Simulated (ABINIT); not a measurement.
**BeS (F-43m): ε∞ against volume**

The cell of BeS (F-43m) is scaled evenly and the response computed anew at each volume, on one mesh.

It takes space group F-43m (No. 216, cubic). The conventional cell has a = 4.850 Å, b = 4.850 Å, c = 4.850 Å, α = 90.00°, β = 90.00°, γ = 90.00°. Around S on site c lie 4 Be at 2.10 Å. Be on site a is surrounded by 4 S at 2.10 Å.

Method: ABINIT 10.8.3, PBE, independent particles, k-mesh 12×12×12, Lorentzian half width 0.04 eV.

Launch of the response step: `optic optic.abi`. The series took 2.5 min in all, its band step included, on 4 threads of Intel(R) Xeon(R) Processor @ 2.70GHz, with other jobs on the host.

```
V/V₀  V (Å³, primitive cell)      ε∞
0.94                   26.81  5.8404
0.97                   27.67  5.7757
1.00                   28.52  5.7165
1.03                   29.38  5.6641
1.06                   30.23       ?
```

For small changes the quantity should be close to linear in ln V.

Working, on the rows shown:

| x = ln(V/V₀) | y = ε∞ |
| --- | --- |
| -0.0618754 | 5.8404 |
| -0.0304592 | 5.7757 |
| 0 | 5.7165 |
| 0.0295588 | 5.6641 |

Means: x̄ = -0.015694, ȳ = 5.7492. Σ(x − x̄)(y − ȳ) = -0.008967, Σ(x − x̄)² = 0.004645. Slope = -0.008967 / 0.004645 = -1.931; intercept = ȳ − slope · x̄ = 5.7189. The line misses the rows shown by at most 0.0024.

Predict the last column of the withheld row from the fit.

At x = 0.058269 the line gives y = 5.6064. The run gave 5.6179, so the extrapolation is off by 0.012, 5 % of the range in the table.

Between the rows on either side of x = 0 the slope is (5.6641 − 5.7757) / (0.029559 − (-0.030459)) = -1.859. So d ln ε∞/d ln V = -0.33 at V₀: ε∞ rises under slight compression. Fixed polarisabilities with Lorentz local fields (Clausius-Mossotti) would give −(ε − 1)(ε + 2)/3ε = -2.12, so the polarisability itself falls as the cell is compressed. The cell comes from an older database entry, whose edges can be off by a per cent or so. Excitons are left out and so are local fields; PBE gaps are as a rule too small. The values come from a sum over the points of one k-mesh and carry its error, which grows as the direct gap shrinks.

[Logs are printed without paths, hosts, clocks, repeated set-up lines and the standing remarks that a program may print on its own settings, such as how far it seeks lower states.]
